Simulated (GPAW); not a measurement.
CaHI (P4/nmm), treated twice.

The structure is tetragonal, space group P4/nmm (No. 129). The conventional cell has a = 4.071 Å, b = 4.071 Å, c = 8.941 Å, α = 90.00°, β = 90.00°, γ = 90.00°. Ca has 4 H at 2.49 Å and 4 I at 3.23 Å nearest. Nearest to H lie 4 Ca at 2.49 Å. Nearest to I lie 4 Ca at 3.23 Å. Farther neighbours and most contacts between anions are not listed.

```xyz
6
Lattice="4.0710 0.0000 0.0000 0.0000 4.0710 0.0000 0.0000 0.0000 8.9410" Properties=species:S:1:pos:R:3 pbc="T T T"
Ca    0.0000    2.0355    1.4306
Ca    2.0355    0.0000    7.5104
H     0.0000    0.0000    0.0000
H     2.0355    2.0355    0.0000
I     0.0000    2.0355    6.0352
I     2.0355    0.0000    2.9058
```

The cell and positions come from the Crystallography Open Database and are kept as given unless a step says otherwise. Spin-orbit coupling is left out unless a run names it.

The first (GPAW, G0W0 on LDA, PAW, 4×4×1 mesh, 231 bands, screening to 78 eV, Godby-Needs plasmon pole) moved the gap on the mesh from 3.15 eV to 4.84 eV.

What gap does the second give (GPAW, one-shot HSE06 on LDA, PAW, 4×4×1 mesh, static)?

4.46 eV, that is −0.38 eV from the first. A hybrid holds a fixed share of exchange, and no screening is computed.

The 4×4×1 mesh is coarse for this cell, which bears on the long-range parts of exchange and screening.

Wall times in the study that this comes from, which may hold more runs than are used here (GPAW, CaHI, 6 atoms, cutoff 600 eV), all on 4 MPI ranks of Arm Neoverse V2, shared host:

| run | level | k-mesh | bands | screening cutoff | frequencies | wall time |
| --- | --- | --- | --- | --- | --- | --- |
| SCF | LDA | 6×6×4 | – | – | – | 49 s |
| states at fixed density | LDA | 4×4×1 | 508 | – | – | 3.9 min |
| G0W0 | LDA | 4×4×1 | 231 | 78 eV | plasmon pole | 64 s |
| hybrid levels | HSE06 on LDA | 4×4×1 | – | – | – | 3.2 s |

Each time is that of one step. Some steps read the files of earlier runs, which need not all be listed here.

[Paths, hosts, dates, memory and timing lines, banners, echoed tables and standing remarks are left out of the program output.]

[Logs are printed without paths, hosts, clocks, repeated set-up lines and the standing remarks that a program may print on its own settings, such as how far it seeks lower states.]

[Runs of the session that timed out or met a known fault of the program may be left out.]

[Hosts, paths, dates, database ids (printed as entryN), source tags and the programs' standing remarks are cut or masked in the printed files.]
